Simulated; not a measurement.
# Quasi-harmonic thermodynamics of BeSe (F-43m), part 2 of 2

How much does BeSe expand with temperature?

What experiment has found for this phase:
- bulk modulus 92 GPa near room temperature (given in “High-Throughput Prediction of Finite-Temperature Properties using the Quasi-Harmonic Approximation”, 2016, arXiv:1603.06924)

DFT RPBE, scalar-relativistic, plane waves, PAW.

So far. Step 2 (A first coarse run): The start is under 7.6 GPa at this level and looks like an insulator or semiconductor on this mesh.

The database entry behind the starting cell differs from later determinations by our own check (about 1.3 % short), so it need not match the best structure at ambient conditions.

**5. Tight relaxation**

The thresholds are tightened for a last relaxation ahead of the phonons, and where mesh or smearing change with them the cell follows.

input.yaml reads:

```yaml
crystal:
  lattice:
    - [0.0, 2.6117445807, 2.6117445807]
    - [2.6117445807, 0.0, 2.6117445807]
    - [2.6117445807, 2.6117445807, 0.0]
  atoms:
    - { symbol: Be, position: [0.0, 0.0, 0.0] }
    - { symbol: Se, position: [0.25, 0.25, 0.25] }
kpoints:
  mp_grid: { grid: [8, 8, 8] }
hamiltonian:
  xc: rpbe
scf:
  occupations: { method: fixed }
output:
  forces: true
  stress: true
  eigenvalues: true
relax:
  adjacent_minimum: "off"
  f_tol: 0.001
  max_steps: 60
  cell: { stress_tol: 0.01 }
```

Command:

```bash
$ dft run input.yaml --threads 4 --pin off --max-ram 8192MiB --backend cpu --events-out ev --progress --plain --runs-dir out
```

Numbers of over 12 decimals in the logs are rounded to 6 here.

What it wrote:

```text
[...]
Crystal: 2 atoms, lattice volume = 35.631 Å³
Basis set: ecut = 420 eV, 725 PW (Γ), exchange–correlation on 50×50×50 points (8 copies of the dense FFT grid, shifted against one another)
Bands: 13, of which v1, the nominal top of the filled ones, is band 9 counted from 1 (8 counted from 0)
Symmetry: 24 space group operations
[...]
k-points: 29 of 512 (time reversal used)
[...]
k-point 28: bands = [... 5 lower, -5.3275, 2.2499, 2.9371, 3.4249, 12.6747, 13.5392, 13.9562, 14.2594]
--- Relaxed structure (2 steps of the walk, 2 accepted, 1 SCFs on fresh bases) ---
[...]
cell:  # Å, volume = 35.6367 Å³
    - [0, 2.611895, 2.611895]
    - [2.611895, 0, 2.611895]
    - [2.611895, 2.611895, 0]
  atoms:
    - { symbol: Be, position: [0, 0, 0] }
    - { symbol: Se, position: [0.25, 0.25, 0.25] }
[key lines of the parts left out:]
SCF converged after 4 iterations
Free energy (F): -5570.371230 eV
Fermi energy:    6.474516 eV
P = ⅓ Tr σ = 0.0022 GPa (0.022 kbar)
```

Run time: 1.3 s. Hardware: 4 threads of Arm Neoverse V2, shared host; peak memory 0.31 GiB.

Little changed from the start: no atom moved by 0.005 Å and no cell edge by 0.1 %.

This step gave:

```yaml
pressure: 0.002218 GPa
gap_on_the_k_mesh: 2.844 eV
```

The residual pressure is 0.0022 GPa, small enough for phonons.

**6. A faulty attempt**

This input was changed on purpose, to see how the program answers.

The cell differs from the one that the last finished run ended in (a 3.694 → 4.063 Å, b 3.694 → 4.063 Å, c 3.694 → 4.063 Å).

input.yaml reads:

```yaml
crystal:
  lattice:
    - [0.0, 2.8730840023, 2.8730840023]
    - [2.8730840023, 0.0, 2.8730840023]
    - [2.8730840023, 2.8730840023, 0.0]
  atoms:
    - { symbol: Be, position: [0.0, 0.0, 0.0] }
    - { symbol: Se, position: [0.25, 0.25, 0.25] }
kpoints:
  mp_grid: { grid: [8, 8, 8] }
hamiltonian:
  xc: rpbe
scf:
  occupations: { method: fixed }
  max_iter: 80
output:
  eigenvalues: true
phonons:
  method: dfpt
  qmesh: [2, 2, 2]
  thermal_expansion: {}
```

What it wrote:

```text
Warning: phonons: the dynamical matrix that this run interpolates holds no multipole term above the dipole-dipole one, and a site of this crystal is no centre of inversion, so its interpolated transverse optical and acoustic branches and sound speeds can stay off near Gamma, and the density of states and the thermodynamics with them. What a run solves at a wave vector of phonons.qpoints, Gamma apart, where the deck admits one, is free of this, and under fd what a larger phonons.supercell samples
[...]
Crystal: 2 atoms, lattice volume = 47.432 Å³
Basis set: ecut = 487.2 eV, 1139 PW (Γ), exchange–correlation on 60×60×60 points (8 copies of the dense FFT grid, shifted against one another)
Bands: 13, of which v1, the nominal top of the filled ones, is band 9 counted from 1 (8 counted from 0)
Symmetry: 24 space group operations
[...]
k-points: 29 of 512 (time reversal used)
[...]
SCF iter   1: F=—  HF=-5569.836006 eV  |F-HF|=—  |Δ(HF+E_count)|=         —  Δρ=1.75e-3  dr2=1.18e-3  ethr=1.77e-3  ⟨swp⟩=5.4  Hψ=2046  notcnv=0  defer=45
[...]
SCF iter   8: F=-5569.836743 eV  HF=-5569.836743 eV  |F-HF|=1.09e-11  |Δ(HF+E_count)|=  9.13e-10  Δρ=1.03e-7  dr2=4.34e-12  ethr=1.00e-12  ⟨swp⟩=5.2  Hψ=2096  notcnv=0
SCF 1 converged in 8 iterations: F = -5569.836743 eV  dr2 = 4.34e-12
[...]
relax step   1: F+E_penalty+E_count = -5569.83674324 eV  Δ(F+E_penalty+E_count) = +0.000e0 eV  max|allowed force component| = 1.688e-16 eV/Å  Δτ_max = 0.0000 Å  (8 SCF iters, accepted)
SCF converged after 8 iterations
Free energy (F): -5569.836743 eV
[...]
Internal energy: -5569.836743 eV  (E = F + TS)
E sigma→0 (E₀):  -5569.836743 eV
Fermi energy:    3.398993 eV
[...]
--- Stress (GPa, compression-positive) ---
      -11.477128       0.000000      -0.000000
       -0.000000     -11.477128       0.000000
       -0.000000       0.000000     -11.477128
  P = ⅓ Tr σ = -11.4771 GPa (-114.771 kbar)
--- Band table (eV; the first three rows and the last of 29) ---
  k-point 0: bands = [... 5 lower, -8.6684, 3.3990, 3.3990, 3.3990, 5.7927, 8.3410, 8.3410, 8.3410]
  k-point 1: bands = [... 5 lower, -8.5834, 2.4215, 3.2781, 3.2781, 6.4706, 8.5643, 8.5643, 8.6502]
  k-point 2: bands = [... 5 lower, -8.3625, 0.9800, 3.0240, 3.0240, 6.8105, 8.9718, 8.9718, 9.9103]
  k-point 28: bands = [... 5 lower, -7.7671, 0.1460, 1.0623, 1.4131, 9.2760, 9.4492, 9.5047, 10.7033]
── thermal expansion: 3 new cells, 3 in all ──
thermal expansion: relaxation of cell 2
thermal expansion: relaxation of cell 3
── thermal expansion: 3 new cells, 6 in all ──
thermal expansion: relaxation of cell 4
thermal expansion: relaxation of cell 5
thermal expansion: relaxation of cell 6
── thermal expansion: 3 new cells, 9 in all ──
thermal expansion: relaxation of cell 7
thermal expansion: relaxation of cell 8
thermal expansion: relaxation of cell 9
── thermal expansion: 3 new cells, 12 in all ──
thermal expansion: relaxation of cell 10
thermal expansion: relaxation of cell 11
thermal expansion: relaxation of cell 12
── thermal expansion: 3 new cells, 15 in all ──
thermal expansion: relaxation of cell 13
thermal expansion: relaxation of cell 14
thermal expansion: relaxation of cell 15
── thermal expansion: 2 new cells, 17 in all ──
thermal expansion: relaxation of cell 16
thermal expansion: lower-state search of cell 16
thermal expansion: phonons of cell 16
thermal expansion: relaxation of cell 17
thermal expansion: phonons of cell 17
── thermal expansion: 5 new cells, 22 in all ──
thermal expansion: relaxation of cell 18
thermal expansion: relaxation of cell 19
thermal expansion: relaxation of cell 20
thermal expansion: relaxation of cell 21
thermal expansion: relaxation of cell 22
thermal expansion: phonons of cell 18
thermal expansion: phonons of cell 19
WARN: thermal expansion: narrow_supercell: the supercell is narrow for a crystal that has a band gap and may be polar, so the expansion can be far off: type phonons.supercell or phonons.qmesh [3, 3, 3] or more in a new run
--- Relaxed structure (1 steps of the walk, 1 accepted, 0 SCFs on fresh bases) ---
  F+E_penalty+E_count = -5569.83674324 eV   max|allowed force component| = 1.688e-16 eV/Å
  atoms:
    - { symbol: Be, position: [0.0, 0.0, 0.0] }
    - { symbol: Se, position: [0.25, 0.25, 0.25] }
--- Thermal expansion: 22 cells in 7 rounds, 0 GPa ---
  no lower state was reached at cell 16
  without vibrations: a 3.69381, b 3.69381, c 3.69381 Å, V 35.6375 Å³, B 70.61 GPa
  at 0 K: a 3.70520, b 3.70520, c 3.70520 Å, V 35.9683 Å³, B 69.00 GPa
  zero-point expansion: a +0.308, b +0.308, c +0.308, V +0.928 %
      T/K        a/Å        b/Å        c/Å       V/Å³ | expansion of a, b, c, V (1e-6/K)   | that of V in the mean from 25 °C | C_P, C_V (J/mol K of the cell) | B_T, B_S (GPa)
     0.00    3.70520    3.70520    3.70520    35.9683 |    0.00    0.00    0.00    0.00 |   11.00 |     0.000     0.000 |    69.00    69.00
    90.00    3.70535    3.70535    3.70535    35.9728 |    1.50    1.50    1.50    4.49 |   15.15 |    17.216    17.213 |    68.90    68.91
   180.00    3.70641    3.70641    3.70641    36.0034 |    4.84    4.84    4.84   14.53 |   19.50 |    30.722    30.666 |    68.42    68.54
   270.00    3.70847    3.70847    3.70847    36.0635 |    7.29    7.29    7.29   21.88 |   22.68 |    38.818    38.628 |    67.69    68.02
   298.15    3.70926    3.70926    3.70926    36.0866 |    7.82    7.82    7.82   23.45 |       - |    40.472    40.232 |    67.44    67.84
   350.00    3.71084    3.71084    3.71084    36.1327 |    8.58    8.58    8.58   25.73 |   24.66 |    42.806    42.469 |    66.96    67.49
   440.00    3.71386    3.71386    3.71386    36.2212 |    9.48    9.48    9.48   28.44 |   26.31 |    45.440    44.927 |    66.10    66.85
   530.00    3.71714    3.71714    3.71714    36.3172 |   10.09   10.09   10.09   30.27 |   27.57 |    47.067    46.374 |    65.21    66.19
   620.00    3.72060    3.72060    3.72060    36.4186 |   10.55   10.55   10.55   31.64 |   28.59 |    48.161    47.285 |    64.31    65.50
   710.00    3.72420    3.72420    3.72420    36.5244 |   10.92   10.92   10.92   32.76 |   29.46 |    48.954    47.891 |    63.40    64.80
   800.00    3.72791    3.72791    3.72791    36.6339 |   11.24   11.24   11.24   33.73 |   30.22 |    49.567    48.313 |    62.47    64.10
   890.00    3.73174    3.73174    3.73174    36.7467 |   11.54   11.54   11.54   34.62 |   30.91 |    50.069    48.617 |    61.54    63.38
   980.00    3.73566    3.73566    3.73566    36.8628 |   11.82   11.82   11.82   35.46 |   31.55 |    50.501    48.843 |    60.60    62.65
  1000.00    3.73655    3.73655    3.73655    36.8890 |   11.88   11.88   11.88   35.65 |   31.68 |    50.590    48.885 |    60.39    62.49
  the static fit leaves 0.000 meV an atom of the energies and, of the stresses, 0.000 GPa of each cell's largest along a strain (root mean squares over the cells), whose Pulay part it has at -0.003 GPa
  vibrations' free energy: its fit passes through its cells
  the electrons' free energy at temperature is not in it: every band gap is over 1.03 eV
  free energies summed between the sampled wave vectors
  estimated error of the fitted expansion in any direction: up to 0.029e-6/K, at 1000 K, with few degrees of freedom (an estimate, not a bound: it was exceeded on models of known expansion)
  by sums over the sampled wave vectors an expansion of the volume parts by up to 2.80e-6/K
  by a static energy of one degree less an expansion of the volume parts by up to 0.02e-6/K
  the FFT grids of the static calculations differ: 27 × 27 × 27, 30 × 30 × 30
  band gaps on the cells' k-points are 2.779 to 2.978 eV
  narrow_supercell: the supercell is narrow for a crystal that has a band gap and may be polar, so the expansion can be far off: type phonons.supercell or phonons.qmesh [3, 3, 3] or more in a new run
```

It took 80 s on 4 threads; peak memory 0.59 GiB; 4.6 min of CPU time.

The run finished. A setting was moved off its sound value on purpose, so it serves as a test and not as the result.

The fault put into the input: a lattice 10 % too large as the start.

**7. The quasi-harmonic study**

Thermal expansion follows from how the free energy of the vibrations (and of the electrons in a metal) changes with strain, so the program makes strained cells, their phonons and a fit in one run.

input.yaml reads:

```yaml
crystal:
  lattice:
    - [0.0, 2.6118945476, 2.6118945476]
    - [2.6118945476, 0.0, 2.6118945476]
    - [2.6118945476, 2.6118945476, 0.0]
  atoms:
    - { symbol: Be, position: [0.0, 0.0, 0.0] }
    - { symbol: Se, position: [0.25, 0.25, 0.25] }
kpoints:
  mp_grid: { grid: [8, 8, 8] }
hamiltonian:
  xc: rpbe
scf:
  occupations: { method: fixed }
output:
  eigenvalues: true
phonons:
  method: dfpt
  qmesh: [4, 4, 4]
  temperatures: { t_max: 800.0, t_step: 50 }
  thermal_expansion: {}
```

What it wrote:

```text
[...]
Crystal: 2 atoms, lattice volume = 35.637 Å³
Basis set: ecut = 487.2 eV, 893 PW (Γ), exchange–correlation on 54×54×54 points (8 copies of the dense FFT grid, shifted against one another)
Bands: 13, of which v1, the nominal top of the filled ones, is band 9 counted from 1 (8 counted from 0)
Symmetry: 24 space group operations
[...]
k-points: 29 of 512 (time reversal used)
[...]
SCF iter   1: F=—  HF=-5570.371248 eV  |F-HF|=—  |Δ(HF+E_count)|=         —  Δρ=1.66e-3  dr2=5.25e-4  ethr=1.77e-3  ⟨swp⟩=4.9  Hψ=1982  notcnv=0  defer=50
[...]
SCF iter   8: F=-5570.371608 eV  HF=-5570.371608 eV  |F-HF|=1.82e-12  |Δ(HF+E_count)|=  3.64e-12  Δρ=9.29e-8  dr2=4.17e-12  ethr=1.00e-12  ⟨swp⟩=4.6  Hψ=2149  notcnv=0
SCF 1 converged in 8 iterations: F = -5570.371608 eV  dr2 = 4.17e-12
[...]
relax step   1: F+E_penalty+E_count = -5570.37160813 eV  Δ(F+E_penalty+E_count) = +0.000e0 eV  max|allowed force component| = 1.752e-16 eV/Å  Δτ_max = 0.0000 Å  (8 SCF iters, accepted)
SCF converged after 8 iterations
Free energy (F): -5570.371608 eV
[...]
Internal energy: -5570.371608 eV  (E = F + TS)
E sigma→0 (E₀):  -5570.371608 eV
Fermi energy:    6.474479 eV
[...]
--- Stress (GPa, compression-positive) ---
        0.001723       0.000000      -0.000000
       -0.000000       0.001723       0.000000
        0.000000       0.000000       0.001723
  P = ⅓ Tr σ = 0.0017 GPa (0.017 kbar)
--- Band table (eV; the first three rows and the last of 29) ---
  k-point 0: bands = [... 5 lower, -7.0069, 6.4745, 6.4745, 6.4745, 10.6455, 11.5483, 11.5483, 11.5483]
  k-point 1: bands = [... 5 lower, -6.8641, 5.2325, 6.2808, 6.2808, 10.9761, 11.8760, 11.8760, 12.4851]
  k-point 2: bands = [... 5 lower, -6.4783, 3.2525, 5.8951, 5.8951, 10.9015, 12.4029, 12.4029, 14.6080]
  k-point 28: bands = [... 5 lower, -5.3276, 2.2500, 2.9371, 3.4249, 12.6746, 13.5389, 13.9559, 14.2594]
── thermal expansion: 3 new cells, 3 in all ──
thermal expansion: relaxation of cell 2
thermal expansion: relaxation of cell 3
── thermal expansion: 2 new cells, 5 in all ──
thermal expansion: relaxation of cell 4
thermal expansion: lower-state search of cell 4
thermal expansion: phonons of cell 4
thermal expansion: relaxation of cell 5
thermal expansion: phonons of cell 5
── thermal expansion: 5 new cells, 10 in all ──
thermal expansion: relaxation of cell 6
thermal expansion: relaxation of cell 7
thermal expansion: relaxation of cell 8
thermal expansion: relaxation of cell 9
thermal expansion: relaxation of cell 10
thermal expansion: phonons of cell 6
thermal expansion: phonons of cell 7
--- Relaxed structure (1 steps of the walk, 1 accepted, 0 SCFs on fresh bases) ---
  F+E_penalty+E_count = -5570.37160813 eV   max|allowed force component| = 1.752e-16 eV/Å
  atoms:
    - { symbol: Be, position: [0.0, 0.0, 0.0] }
    - { symbol: Se, position: [0.25, 0.25, 0.25] }
--- Thermal expansion: 10 cells in 3 rounds, 0 GPa ---
  no lower state was reached at cell 4
  without vibrations: a 3.69381, b 3.69381, c 3.69381 Å, V 35.6375 Å³, B 70.61 GPa
  at 0 K: a 3.70538, b 3.70538, c 3.70538 Å, V 35.9734 Å³, B 68.98 GPa
  zero-point expansion: a +0.313, b +0.313, c +0.313, V +0.943 %
[...]
0.00    3.70538    3.70538    3.70538    35.9734 |    0.00    0.00    0.00    0.00 |   12.70 |     0.000     0.000 |    68.98    68.98
   100.00    3.70568    3.70568    3.70568    35.9824 |    2.35    2.35    2.35    7.06 |   17.85 |    18.891    18.884 |    68.83    68.86
   200.00    3.70731    3.70731    3.70731    36.0297 |    6.27    6.27    6.27   18.80 |   22.70 |    33.249    33.145 |    68.20    68.42
   298.15    3.71006    3.71006    3.71006    36.1101 |    8.63    8.63    8.63   25.90 |       - |    40.747    40.454 |    67.33    67.81
   350.00    3.71180    3.71180    3.71180    36.1609 |    9.40    9.40    9.40   28.21 |   27.13 |    43.063    42.657 |    66.82    67.46
   450.00    3.71549    3.71549    3.71549    36.2689 |   10.40   10.40   10.40   31.21 |   28.96 |    45.892    45.262 |    65.82    66.73
   550.00    3.71949    3.71949    3.71949    36.3861 |   11.06   11.06   11.06   33.19 |   30.35 |    47.572    46.712 |    64.78    65.97
   650.00    3.72370    3.72370    3.72370    36.5099 |   11.56   11.56   11.56   34.68 |   31.46 |    48.685    47.590 |    63.72    65.19
   750.00    3.72809    3.72809    3.72809    36.6390 |   11.97   11.97   11.97   35.91 |   32.42 |    49.493    48.156 |    62.64    64.38
   800.00    3.73034    3.73034    3.73034    36.7054 |   12.16   12.16   12.16   36.48 |   32.85 |    49.828    48.366 |    62.10    63.98
[...]
vibrations' free energy: its fit passes through its cells
  the electrons' free energy at temperature is not in it: every band gap is over 0.83 eV
  free energies summed between the sampled wave vectors
[...]
the FFT grids of the static calculations differ: 27 × 27 × 27, 30 × 30 × 30
  band gaps on the cells' k-points are 2.779 to 2.961 eV
```

Elapsed: 5.7 min, on 4 threads; peak memory 0.97 GiB; 22 min of CPU time.

Numbers from this step:

- pressure: 0.001723 GPa
- volume expansion coefficient at 298 K: 25.90 1e-6/K
- C_P at 298 K: 20.37 J/mol-atom/K
- entropy at 298 K: 22.45 J/mol-atom/K
- isothermal bulk modulus at 298 K: 67.33 GPa
- Grüneisen parameter at 298 K: 0.9372
- volume at 298 K: 18.05 Å³/atom
- principal linear expansion coefficients at 298 K: 8.632, 8.632, 8.632 1e-6/K

Strained cells of the study; zero-point energy where phonons were solved; the pressures are stresses at a fixed cutoff and can carry an offset from the finite basis. Expansion cells, by row:

```csv
cell,|a| (Å),|b| (Å),|c| (Å),V (Å³/atom),E - E_lowest (meV/atom),"pressure, compression positive (GPa)",gap (eV),zero-point energy (meV/atom)
1,3.694,3.694,3.694,17.82,0,-0.002,2.844,-
2,3.723,3.723,3.723,18.25,2.205,-1.613,2.892,-
3,3.664,3.664,3.664,17.4,2.283,1.766,2.792,-
4,3.694,3.694,3.694,17.82,0,-0.017,2.844,57.98
5,3.712,3.712,3.712,18.09,0.892,-1.042,2.875,56.89
6,3.727,3.727,3.727,18.3,2.766,-1.797,2.898,56.04
7,3.743,3.743,3.743,18.55,6.143,-2.619,2.924,55.08
8,3.657,3.657,3.657,17.3,3.539,2.221,2.779,-
9,3.676,3.676,3.676,17.56,0.867,1.07,2.812,-
10,3.768,3.768,3.768,18.92,13.61,-3.771,2.961,-
```

Quasi-harmonic; a, b, c are the run's own cell vectors. Expansion, by row:

```csv
T (K),a (Å),b (Å),c (Å),alpha (deg),beta (deg),gamma (deg),cell volume (Å³/cell),alpha_a (1e-6/K),alpha_b (1e-6/K),alpha_c (1e-6/K),alpha_V (1e-6/K),C_P (J/mol-atom/K),C_V (J/mol-atom/K),S (J/mol-atom/K),B_T (GPa),B_S (GPa),Grueneisen,extrapolation,fit error (1e-6/K)
0,3.705,3.705,3.705,60,60,60,35.97,0,0,0,0,0,0,0,68.98,68.98,-,0,0
50,3.705,3.705,3.705,60,60,60,35.97,0.68,0.68,0.68,2.03,3.86,3.859,1.517,68.96,68.96,0.393,0,0
100,3.706,3.706,3.706,60,60,60,35.98,2.35,2.35,2.35,7.06,9.446,9.442,6.065,68.83,68.86,0.557,0,0
150,3.706,3.706,3.706,60,60,60,36,4.42,4.42,4.42,13.25,13.5,13.48,10.69,68.57,68.67,0.731,0,0
200,3.707,3.707,3.707,60,60,60,36.03,6.27,6.27,6.27,18.8,16.62,16.57,15.02,68.2,68.42,0.84,0,0.01
250,3.709,3.709,3.709,60,60,60,36.07,7.66,7.66,7.66,22.97,18.86,18.76,18.99,67.77,68.12,0.901,0,0.01
298.1,3.71,3.71,3.71,60,60,60,36.11,8.63,8.63,8.63,25.9,20.37,20.23,22.45,67.33,67.81,0.937,0,0.01
300,3.71,3.71,3.71,60,60,60,36.11,8.66,8.66,8.66,25.99,20.42,20.27,22.57,67.31,67.8,0.938,0,0.01
350,3.712,3.712,3.712,60,60,60,36.16,9.4,9.4,9.4,28.21,21.53,21.33,25.81,66.82,67.46,0.962,0,0.01
400,3.714,3.714,3.714,60,60,60,36.21,9.96,9.96,9.96,29.89,22.34,22.08,28.74,66.33,67.1,0.979,0,0.01
450,3.715,3.715,3.715,60,60,60,36.27,10.4,10.4,10.4,31.21,22.95,22.63,31.41,65.82,66.73,0.991,0,0.01
500,3.717,3.717,3.717,60,60,60,36.33,10.76,10.76,10.76,32.28,23.41,23.04,33.85,65.3,66.36,1.001,0,0.01
550,3.719,3.719,3.719,60,60,60,36.39,11.06,11.06,11.06,33.19,23.79,23.36,36.1,64.78,65.97,1.009,0,0.01
600,3.722,3.722,3.722,60,60,60,36.45,11.33,11.33,11.33,33.98,24.09,23.6,38.18,64.25,65.58,1.015,0,0.01
650,3.724,3.724,3.724,60,60,60,36.51,11.56,11.56,11.56,34.68,24.34,23.8,40.12,63.72,65.19,1.021,0,0.01
700,3.726,3.726,3.726,60,60,60,36.57,11.77,11.77,11.77,35.32,24.56,23.95,41.93,63.18,64.79,1.026,0,0.01
750,3.728,3.728,3.728,60,60,60,36.64,11.97,11.97,11.97,35.91,24.75,24.08,43.63,62.64,64.38,1.031,0,0.02
800,3.73,3.73,3.73,60,60,60,36.71,12.16,12.16,12.16,36.48,24.91,24.18,45.24,62.1,63.98,1.035,0,0.03
```

Expansion coefficient against temperature; values in 1e-6/K:

```csv
temperature (K),volume,principal 1
0,0,0
50,2.03,0.68
100,7.06,2.35
150,13.2,4.42
200,18.8,6.27
250,23.0,7.66
298,25.9,8.63
300,26.0,8.66
350,28.2,9.4
400,29.9,9.96
450,31.2,10.4
500,32.3,10.8
550,33.2,11.1
600,34.0,11.3
650,34.7,11.6
700,35.3,11.8
750,35.9,12.0
800,36.5,12.2
```

At 298 K the volume expansion is 25.9 × 10⁻⁶/K and B_T is 67.3 GPa. The program raised the cutoff to 487.2 eV by itself: with no cutoff typed, the study takes about 1.16 times the default for its relaxations and scales it with the volume for the phonons.

**8. What came out**

```yaml
settings_of_these_figures: RPBE, 487.2 eV, k 8×8×8, q 4×4×4
volume_expansion_coefficient_at_298_k: 25.90 1e-6/K
c_p_at_298_k: 20.37 J/mol-atom/K
entropy_at_298_k: 22.45 J/mol-atom/K
isothermal_bulk_modulus_at_298_k: 67.33 GPa
grueneisen_parameter_at_298_k: 0.9372
volume_at_298_k: 18.05 Å³/atom
principal_linear_expansion_coefficients_at_298_k: 8.632, 8.632, 8.632 1e-6/K
```

What this shows: Near room temperature BeSe expands by 25.9 × 10⁻⁶/K in volume by RPBE, with C_P = 20.4 J/(mol K) per mole of atoms and B_T = 67.3 GPa. C_P at room temperature is 82 % of the classical 3R an atom, so the stiffest modes are still partly frozen out. A measured bulk modulus near room temperature is 92 GPa (arXiv:1603.06924); the calculated 67.3 GPa differs by -27 %. The table does not say whether its value is isothermal or adiabatic. The interpolation has no quadrupole term, so branches near the zone centre are less sure, since this crystal has sites that are not centres of inversion. The PAW files were made for PBE and are used here under another functional, for which the program regenerates the frozen cores. The cell of these runs is 9 % larger in volume than the database cell; frequencies and all that rests on them shift with it.

[Logs are printed without paths, hosts, clocks, repeated set-up lines and the standing remarks that a program may print on its own settings, such as how far it seeks lower states.]

[Hosts, paths, dates, database ids (printed as entryN), source tags and the programs' standing remarks are cut or masked in the printed files.]

[A step with changed settings may run another functional than the one named; its input shows which.]
